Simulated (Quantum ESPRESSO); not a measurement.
# Be2C (Fm-3m): a volume series of phonon spectra, part 4 of 10

Aim: how the vibrations of Be2C shift with volume, and the expansion that follows.

Experimental results on record:
- heat capacity C_P per formula unit 43.3 J/mol/K near room temperature (given in “High-Throughput Prediction of Finite-Temperature Properties using the Quasi-Harmonic Approximation”, 2016, arXiv:1603.06924)

Quantum ESPRESSO 7.5; DFT LDA, scalar-relativistic, plane waves, GBRV ultrasoft pseudopotentials.

So far. Step 3 (Finding the static equilibrium): After the last step pw.x solved the final cell once more on a basis chosen for it, which moves the energy without moving the atoms. Step 4 (Ground state at this cell): On a basis chosen for the relaxed cell the pressure is -0.057 GPa, small enough for phonons.

The database entry behind the starting cell differs from later determinations by our own check (0.1 to 0.3 % short, probably kX units), so it need not match the best structure at ambient conditions.

## (5) Zone-centre response

In a polar crystal the Born charges and ε∞ give the long-range dipole term that a finite supercell misses. They are those of this k-mesh and were not tested on a denser one; where the gap is small they converge slowly, and the LO modes with them.

ph.in reads:

```
phonons
&INPUTPH
  prefix = 'x'
  outdir = './tmp'
  fildyn = 'x.dyn'
  tr2_ph = 1.0d-18
  epsil  = .true.
/
0.000000000 0.000000000 0.000000000
```

scf.in reads:

```
&CONTROL
  calculation = 'scf'
  prefix      = 'x'
  outdir      = './tmp'
  pseudo_dir  = './pseudo'
  tprnfor     = .true.
  tstress     = .true.
/
&SYSTEM
  ibrav       = 0
  nat         = 3
  ntyp        = 2
  ecutwfc     = 45.0
  ecutrho     = 270.0
  occupations = 'fixed'
  nbnd        = 8
/
&ELECTRONS
  conv_thr         = 1.0d-12
  mixing_beta      = 0.7
  electron_maxstep = 100
/
ATOMIC_SPECIES
 Be      9.0122  Be.upf
 C      12.0110  C.upf
CELL_PARAMETERS angstrom
     0.000000000    2.134686790    2.134686790
     2.134686790    0.000000000    2.134686790
     2.134686790    2.134686790    0.000000000
ATOMIC_POSITIONS crystal
 Be     0.250000000   0.250000000   0.250000000
 Be     0.750000000   0.750000000   0.750000000
 C      0.000000000   0.000000000   0.000000000
K_POINTS automatic
 6 6 6 0 0 0
```

On the command line:

```
$ OMP_NUM_THREADS=1 mpirun -n 8 ph.x -nk 8 -in ph.in > ph.out
```

The log of the run:

```text
[banner, memory and clock lines left out]
Program PHONON v.7.5

     ./tmp/x.save/

     IMPORTANT: XC functional enforced from input :
     Exchange-correlation= PZ
                           (   1   1   0   0   0   0   0)
     Any further DFT definition will be discarded
     Please, verify this is what you really want

     G-vector sticks info

     Reading collected, re-writing distributed wavefunctions in ./tmp/

     Number and degeneracy of irreps per q-point
       N         xq(1)         xq(2)         xq(3)   N irreps
       1   0.000000000   0.000000000   0.000000000       3
        3   3   3

     Calculation of q =    0.0000000   0.0000000   0.0000000

     phonons

     bravais-lattice index     =            0
     lattice parameter (alat)  =       5.7049  a.u.
     unit-cell volume          =     131.2892 (a.u.)^3
     number of atoms/cell      =            3
     number of atomic types    =            2
     kinetic-energy cut-off    =      45.0000  Ry
     charge density cut-off    =     270.0000  Ry
     convergence threshold     =      1.0E-18
     beta                      =       0.7000
     number of iterations used =            4
     Exchange-correlation= PZ
                           (   1   1   0   0   0   0   0)

     celldm(1)=    5.70490  celldm(2)=    0.00000  celldm(3)=    0.00000
     celldm(4)=    0.00000  celldm(5)=    0.00000  celldm(6)=    0.00000

     crystal axes: (cart. coord. in units of alat)
               a(1) = (  0.0000  0.7071  0.7071 )
               a(2) = (  0.7071  0.0000  0.7071 )
               a(3) = (  0.7071  0.7071  0.0000 )

     reciprocal axes: (cart. coord. in units 2 pi/alat)
               b(1) = ( -0.7071  0.7071  0.7071 )
               b(2) = (  0.7071 -0.7071  0.7071 )
               b(3) = (  0.7071  0.7071 -0.7071 )

     Atoms inside the unit cell:

     Cartesian axes

     site n.  atom      mass           positions (alat units)
        1  Be      9.0122   tau(    1) = (    0.35355    0.35355    0.35355  )
        2  Be      9.0122   tau(    2) = (    1.06066    1.06066    1.06066  )
        3  C      12.0110   tau(    3) = (    0.00000    0.00000    0.00000  )

     Computing dynamical matrix for
                    q = (   0.0000000   0.0000000   0.0000000 )

     49 Sym.Ops. (with q -> -q+G )

     G cutoff =  222.5871  (   9841 G-vectors)     FFT grid: ( 30, 30, 30)
     G cutoff =  148.3914  (   5329 G-vectors)  smooth grid: ( 25, 25, 25)
     number of k points=    16
                       cart. coord. in units 2pi/alat
        k(    1) = (   0.0000000   0.0000000   0.0000000), wk =   0.0092593
        k(    2) = (   0.1178511   0.1178511  -0.1178511), wk =   0.0740741
        k(    3) = (   0.2357023   0.2357023  -0.2357023), wk =   0.0740741
        k(    4) = (  -0.3535534  -0.3535534   0.3535534), wk =   0.0370370
        k(    5) = (   0.2357023   0.0000000  -0.0000000), wk =   0.0555556
        k(    6) = (   0.3535534   0.1178511  -0.1178511), wk =   0.2222222
        k(    7) = (  -0.2357023  -0.4714045   0.4714045), wk =   0.2222222
        k(    8) = (  -0.1178511  -0.3535534   0.3535534), wk =   0.2222222
        k(    9) = (   0.0000000  -0.2357023   0.2357023), wk =   0.1111111
        k(   10) = (   0.4714045   0.0000000  -0.0000000), wk =   0.0555556
        k(   11) = (  -0.1178511  -0.5892557   0.5892557), wk =   0.2222222
        k(   12) = (  -0.0000000  -0.4714045   0.4714045), wk =   0.1111111
        k(   13) = (  -0.7071068   0.0000000   0.0000000), wk =   0.0277778
        k(   14) = (  -0.2357023  -0.4714045   0.7071068), wk =   0.2222222
        k(   15) = (  -0.1178511  -0.3535534   0.5892557), wk =   0.2222222
        k(   16) = (  -0.7071068   0.2357023   0.0000000), wk =   0.1111111

     PseudoPot. # 1 for Be read from file:
     ./pseudo/Be.upf
     Pseudo is Ultrasoft, Zval =  4.0
     Using radial grid of  769 points,  6 beta functions with:
                l(1) =   0
                l(2) =   0
                l(3) =   0
                l(4) =   1
                l(5) =   1
                l(6) =   2
     Q(r) pseudized with 10 coefficients,  rinner =    1.000   1.000   1.000
                                                       1.000   1.000

     PseudoPot. # 2 for C  read from file:
     ./pseudo/C.upf
     Pseudo is Ultrasoft + core correction, Zval =  4.0
     Using radial grid of  721 points,  4 beta functions with:
                l(1) =   0
                l(2) =   0
                l(3) =   1
                l(4) =   1
     Q(r) pseudized with  8 coefficients,  rinner =    1.100   1.100   1.100

     Mode symmetry, O_h (m-3m)  point group:

     Electric field:
     Dielectric constant
     Born effective charges as d Force / d E

     Atomic displacements:
     There are    3 irreducible representations

     Representation     1      3 modes -  To be done

     Representation     2      3 modes -  To be done

     Representation     3      3 modes -  To be done

     Alpha used in Ewald sum =   2.7000

     Electric Fields Calculation

      thresh= 1.000E-02 alpha_mix =  0.700 |ddv_scf|^2 =  1.533E-07

      thresh= 3.916E-05 alpha_mix =  0.700 |ddv_scf|^2 =  1.132E-09

      thresh= 3.365E-06 alpha_mix =  0.700 |ddv_scf|^2 =  5.437E-11

      thresh= 7.374E-07 alpha_mix =  0.700 |ddv_scf|^2 =  1.924E-13

      thresh= 4.386E-08 alpha_mix =  0.700 |ddv_scf|^2 =  1.560E-15

      thresh= 3.949E-09 alpha_mix =  0.700 |ddv_scf|^2 =  2.249E-18

      thresh= 1.500E-10 alpha_mix =  0.700 |ddv_scf|^2 =  6.294E-20

     End of electric fields calculation

          Dielectric constant in cartesian axis

          (       7.159213773       0.000000000      -0.000000000 )
          (       0.000000000       7.159213773       0.000000000 )
          (      -0.000000000       0.000000000       7.159213773 )

          Effective charges (d Force / dE) in cartesian axis without acoustic sum rule applied (asr)

           atom    1  Be    Mean Z*:        1.53585
      Ex  (        1.53585       -0.00000       -0.00000 )
      Ey  (       -0.00000        1.53585        0.00000 )
      Ez  (       -0.00000       -0.00000        1.53585 )
           atom    2  Be    Mean Z*:        1.53585
      Ex  (        1.53585       -0.00000       -0.00000 )
      Ey  (       -0.00000        1.53585       -0.00000 )
      Ez  (       -0.00000       -0.00000        1.53585 )
           atom    3  C     Mean Z*:       -3.13070
      Ex  (       -3.13070       -0.00000       -0.00000 )
      Ey  (       -0.00000       -3.13070       -0.00000 )
      Ez  (       -0.00000        0.00000       -3.13070 )

          Effective charges Sum: Mean:       -0.05901
             -0.05901       -0.00000       -0.00000
             -0.00000       -0.05901        0.00000
             -0.00000       -0.00000       -0.05901

          Effective charges (d Force / dE) in cartesian axis with asr applied:
           atom    1  Be    Mean Z*:        1.55552
      E*x (        1.55552        0.00000       -0.00000 )
      E*y (       -0.00000        1.55552        0.00000 )
      E*z (        0.00000       -0.00000        1.55552 )
           atom    2  Be    Mean Z*:        1.55552
      E*x (        1.55552        0.00000        0.00000 )
      E*y (        0.00000        1.55552        0.00000 )
      E*z (        0.00000       -0.00000        1.55552 )
           atom    3  C     Mean Z*:       -3.11104
      E*x (       -3.11104       -0.00000       -0.00000 )
      E*y (       -0.00000       -3.11104       -0.00000 )
      E*z (       -0.00000        0.00000       -3.11104 )

     Representation #   1 modes #   1   2   3

     Self-consistent Calculation

      thresh= 1.000E-02 alpha_mix =  0.700 |ddv_scf|^2 =  8.982E-07

      thresh= 9.477E-05 alpha_mix =  0.700 |ddv_scf|^2 =  1.189E-08

      thresh= 1.090E-05 alpha_mix =  0.700 |ddv_scf|^2 =  4.198E-10

      thresh= 2.049E-06 alpha_mix =  0.700 |ddv_scf|^2 =  3.984E-13

      thresh= 6.312E-08 alpha_mix =  0.700 |ddv_scf|^2 =  5.564E-16

      thresh= 2.359E-09 alpha_mix =  0.700 |ddv_scf|^2 =  2.846E-17

      thresh= 5.335E-10 alpha_mix =  0.700 |ddv_scf|^2 =  1.784E-20

     End of self-consistent calculation

     Convergence has been achieved

     Representation #   2 modes #   4   5   6

     Self-consistent Calculation

      thresh= 1.000E-02 alpha_mix =  0.700 |ddv_scf|^2 =  4.100E-07

      thresh= 6.403E-05 alpha_mix =  0.700 |ddv_scf|^2 =  3.127E-09

[...]
End of self-consistent calculation

     Convergence has been achieved

     Representation #   3 modes #   7   8   9

     Self-consistent Calculation

      thresh= 1.000E-02 alpha_mix =  0.700 |ddv_scf|^2 =  4.833E-07

      thresh= 6.952E-05 alpha_mix =  0.700 |ddv_scf|^2 =  1.653E-08

      thresh= 1.286E-05 alpha_mix =  0.700 |ddv_scf|^2 =  2.884E-10

      thresh= 1.698E-06 alpha_mix =  0.700 |ddv_scf|^2 =  7.413E-12

      thresh= 2.723E-07 alpha_mix =  0.700 |ddv_scf|^2 =  1.797E-14

      thresh= 1.341E-08 alpha_mix =  0.700 |ddv_scf|^2 =  3.081E-17

      thresh= 5.550E-10 alpha_mix =  0.700 |ddv_scf|^2 =  2.434E-18

      thresh= 1.560E-10 alpha_mix =  0.700 |ddv_scf|^2 =  4.158E-21

     End of self-consistent calculation

     Convergence has been achieved

     Number of q in the star =    1
     List of q in the star:
          1   0.000000000   0.000000000   0.000000000

          Dielectric constant in cartesian axis

          (       7.159213773       0.000000000      -0.000000000 )
          (       0.000000000       7.159213773       0.000000000 )
          (      -0.000000000       0.000000000       7.159213773 )

          Effective charges (d Force / dE) in cartesian axis without acoustic sum rule applied (asr)

           atom    1  Be    Mean Z*:        1.53585
      Ex  (        1.53585       -0.00000       -0.00000 )
      Ey  (       -0.00000        1.53585        0.00000 )
      Ez  (       -0.00000       -0.00000        1.53585 )
           atom    2  Be    Mean Z*:        1.53585
      Ex  (        1.53585       -0.00000       -0.00000 )
      Ey  (       -0.00000        1.53585       -0.00000 )
      Ez  (       -0.00000       -0.00000        1.53585 )
           atom    3  C     Mean Z*:       -3.13070
      Ex  (       -3.13070       -0.00000       -0.00000 )
      Ey  (       -0.00000       -3.13070       -0.00000 )
      Ez  (       -0.00000        0.00000       -3.13070 )

          Effective charges Sum: Mean:       -0.05901
             -0.05901       -0.00000       -0.00000
             -0.00000       -0.05901        0.00000
             -0.00000       -0.00000       -0.05901

          Effective charges (d Force / dE) in cartesian axis with asr applied:
           atom    1  Be    Mean Z*:        1.55552
      E*x (        1.55552        0.00000       -0.00000 )
      E*y (       -0.00000        1.55552        0.00000 )
      E*z (        0.00000       -0.00000        1.55552 )
           atom    2  Be    Mean Z*:        1.55552
      E*x (        1.55552        0.00000        0.00000 )
      E*y (        0.00000        1.55552        0.00000 )
      E*z (        0.00000       -0.00000        1.55552 )
           atom    3  C     Mean Z*:       -3.11104
      E*x (       -3.11104       -0.00000       -0.00000 )
      E*y (       -0.00000       -3.11104       -0.00000 )
      E*z (       -0.00000        0.00000       -3.11104 )

     Diagonalizing the dynamical matrix

     q = (    0.000000000   0.000000000   0.000000000 )

 **************************************************************************
     freq (    1) =       0.420228 [THz] =      14.017298 [cm-1]
     freq (    2) =       0.420228 [THz] =      14.017298 [cm-1]
     freq (    3) =       0.420228 [THz] =      14.017298 [cm-1]
     freq (    4) =      20.156106 [THz] =     672.335336 [cm-1]
     freq (    5) =      20.156106 [THz] =     672.335336 [cm-1]
     freq (    6) =      20.156106 [THz] =     672.335336 [cm-1]
     freq (    7) =      21.701911 [THz] =     723.897833 [cm-1]
     freq (    8) =      21.701911 [THz] =     723.897833 [cm-1]
     freq (    9) =      21.701911 [THz] =     723.897833 [cm-1]
 **************************************************************************

     Mode symmetry, O_h (m-3m)  point group:

     freq (   1-   3) =         14.0  [cm-1]   --> T_1u G_15  G_4- I
     freq (   4-   6) =        672.3  [cm-1]   --> T_1u G_15  G_4- I
     freq (   7-   9) =        723.9  [cm-1]   --> T_2g G_25' G_5+ R
```

It took 11 s on 8 MPI ranks of Arm Neoverse V1, shared host; 87 s of CPU time.

ε∞:

```
7.16 0.00 0.00
0.00 7.16 0.00
0.00 0.00 7.16
```

Born charge (rows field, columns displacement), before the sum rule (e), principal values of the symmetric part by kind of site:

```
atom  atoms with these values    low  middle   high   mean
 Be1                        2   1.54    1.54   1.54   1.54
  C3                        1  -3.13   -3.13  -3.13  -3.13
```

In full for C3:

```
-3.13  0.00  0.00
 0.00 -3.13  0.00
 0.00  0.00 -3.13
```

The Born charges sum to zero within 0.059 e; the rest is removed before use. Acoustic frequencies in this log differ from zero by the error of the sum rule, which ph.x does not impose.

[end of part 4 of 10]

[Logs are printed without paths, hosts, clocks, repeated set-up lines and the standing remarks that a program may print on its own settings, such as how far it seeks lower states.]

[Hosts, paths, dates, database ids (printed as entryN), source tags and the programs' standing remarks are cut or masked in the printed files.]

[A step with changed settings may run another functional than the one named; its input shows which.]

[Of the runs on displaced cells, only some may be shown.]
